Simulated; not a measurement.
Entries from a set of simulations; values are calculated unless marked as measured.

```
TaCuN2 (R-3m): the cell at rest
1.0
     1.56081    0.90113    5.78069
    -1.56081    0.90113    5.78069
     0.00000   -1.80227    5.78069
Ta Cu N
1 1 2
Direct
  0.50000 0.50000 0.50000
  0.00000 0.00000 0.00000
  0.10557 0.10557 0.10557
  0.89443 0.89443 0.89443
# method: DFT PBEsol, scalar-relativistic, plane waves, PAW
# program: unnamed code
# settings of one run: cutoff 420 eV, 12×12×12 k-mesh, fixed occupations
# cost: 4 runs, 2 min in all on 4 threads of Arm Neoverse N1, shared host (the runs of this entry)
# notes: Spin-orbit coupling is left out, which can matter for the heavy elements here.
# space group after relaxation (within 0.01 Å): R-3m
# lattice constant a: 3.122 Å
# lattice constant b: 3.122 Å
# lattice constant c: 17.342 Å
# volume per atom: 12.2 Å³
# gap on the k-mesh: 0.374 eV
```

[Logs are printed without paths, hosts, clocks, repeated set-up lines and the standing remarks that a program may print on its own settings, such as how far it seeks lower states.]

[Hosts, paths, dates, database ids (printed as entryN), source tags and the programs' standing remarks are cut or masked in the printed files.]
